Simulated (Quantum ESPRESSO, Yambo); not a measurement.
An input for Yambo 5.3.0 (ZnWO4 (P2/c)):

```
HF_and_locXC
gw0
dyson
ppa
em1d
rim_cut
RandQpts= 1000000
RandGvec= 1 RL
EXXRLvcs= 72 Ry
VXCRLvcs= 288 Ry
Chimod= "HARTREE"
% BndsRnXp
 1 | 198 |
%
NGsBlkXp= 7 Ry
% LongDrXp
 1 | 1 | 1 |
%
% GbndRnge
 1 | 198 |
%
DysSolver= "n"
ExtendOut
PPAPntXp= 27.21138 eV
% QPkrange
 1 | 20 | 56 | 61 |
%
```

```sh
OMP_NUM_THREADS=2 mpirun -n 4 yambo -F gw2.in -J gw2,gw1_W -C gw2 > gw2.log
```

The stored states that it reads are on a 4×2×4 mesh. Symmetry: P2/c, No. 13, monoclinic system. The conventional cell has a = 4.699 Å, b = 5.729 Å, c = 4.937 Å, α = 90.00°, β = 90.61°, γ = 90.00°. Nearest to Zn lie 6 O at 2.04 to 2.23 Å. Nearest to W lie 6 O at 1.79 to 2.13 Å. Nearest to O lie 2 W at 1.90 to 2.13 Å and 1 Zn at 2.04 Å. Nearest to O lie 1 W at 1.79 Å and 2 Zn at 2.07 to 2.23 Å. Farther neighbours and most contacts between anions are not listed.

Q: Estimate wall time and host memory on 4 MPI ranks of Arm Neoverse V2, shared host.

It took 5.5 min; on shared hardware allow 2.7 min to 11 min. Peak host memory was 7.4 GiB.

The screening grows as filled bands × empty bands × pairs of k points, times the square of the screening basis for the matrix.

[Paths, hosts, dates, memory and timing lines, banners, echoed tables and standing remarks are left out of the program output.]

[Logs are printed without paths, hosts, clocks, repeated set-up lines and the standing remarks that a program may print on its own settings, such as how far it seeks lower states.]

[Runs of the session that timed out or met a known fault of the program may be left out.]

[Hosts, paths, dates, database ids (printed as entryN), source tags and the programs' standing remarks are cut or masked in the printed files.]

[This study's Quantum ESPRESSO runs used version 7.5.]
